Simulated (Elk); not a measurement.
# BaF2 (Fm-3m): refractive index against wavelength

The refractive index of BaF2 (Fm-3m) below the direct gap (6.96 eV on the mesh) is read from one computed spectrum, n = √(Re ε).

Cell: a, b, c = 4.384, 4.384, 4.384 Å (primitive vectors), 3 atoms.

Method: Elk 11.2.3 (patched build), PBE, independent particles, k-mesh 9×9×9, Lorentzian half width 0.1 eV.

Launch of the response step: `OMP_NUM_THREADS=4 elk`. The run took 16 s, its band step included, on 4 threads of Arm Neoverse V2, on a shared host.

| wavelength (nm) | photon energy E (eV) | n |
| --- | --- | --- |
| 532 | 2.331 | 1.5918 |
| 450 | 2.755 | 1.5991 |
| 405 | 3.061 | 1.6053 |
| 365 | 3.397 | 1.6132 |
| 308 | 4.025 | 1.6313 |
| 266 | 4.661 | 1.6553 |
| 248 | 4.999 | ? |

In the single-oscillator model n² − 1 = E₀E_d/(E₀² − E²), so 1/(n² − 1) = E₀/E_d − E²/(E₀E_d) is linear in E².

Working, on the rows shown:

| x = E² (eV²) | y = 1/(n² − 1) |
| --- | --- |
| 5.43137 | 0.651964 |
| 7.59115 | 0.642211 |
| 9.37179 | 0.63412 |
| 11.5384 | 0.624058 |
| 16.2043 | 0.601996 |
| 21.7255 | 0.574707 |

Means: x̄ = 11.977, ȳ = 0.62151. Σ(x − x̄)(y − ȳ) = -0.8629, Σ(x − x̄)² = 182. Slope = -0.8629 / 182 = -0.004742; intercept = ȳ − slope · x̄ = 0.6783. Turned back into n, the line misses the rows shown by at most 0.00053.

Task: Fill in the last column of the withheld row.

Result: At x = 24.994 the line gives y = 0.55979, that is 1.6693. The run gave 1.6710, so the extrapolation is off by 0.0017, 2 % of the range in the table.

Refitted with all rows, the slope is -0.004804 and the intercept 0.6789. These give E₀ = √(intercept/−slope) = 11.89 eV and E_d = E₀/intercept = 17.5 eV; E₀ is 1.7 times the direct gap. The electronic limit at long wavelengths, without lattice vibrations, is n = √(1 + 1/intercept) = 1.573. Excitons are left out and so are local fields; PBE gaps are as a rule too small. The values come from a sum over the points of one k-mesh and carry its error, which grows as the direct gap shrinks. Spin-orbit coupling is left out.
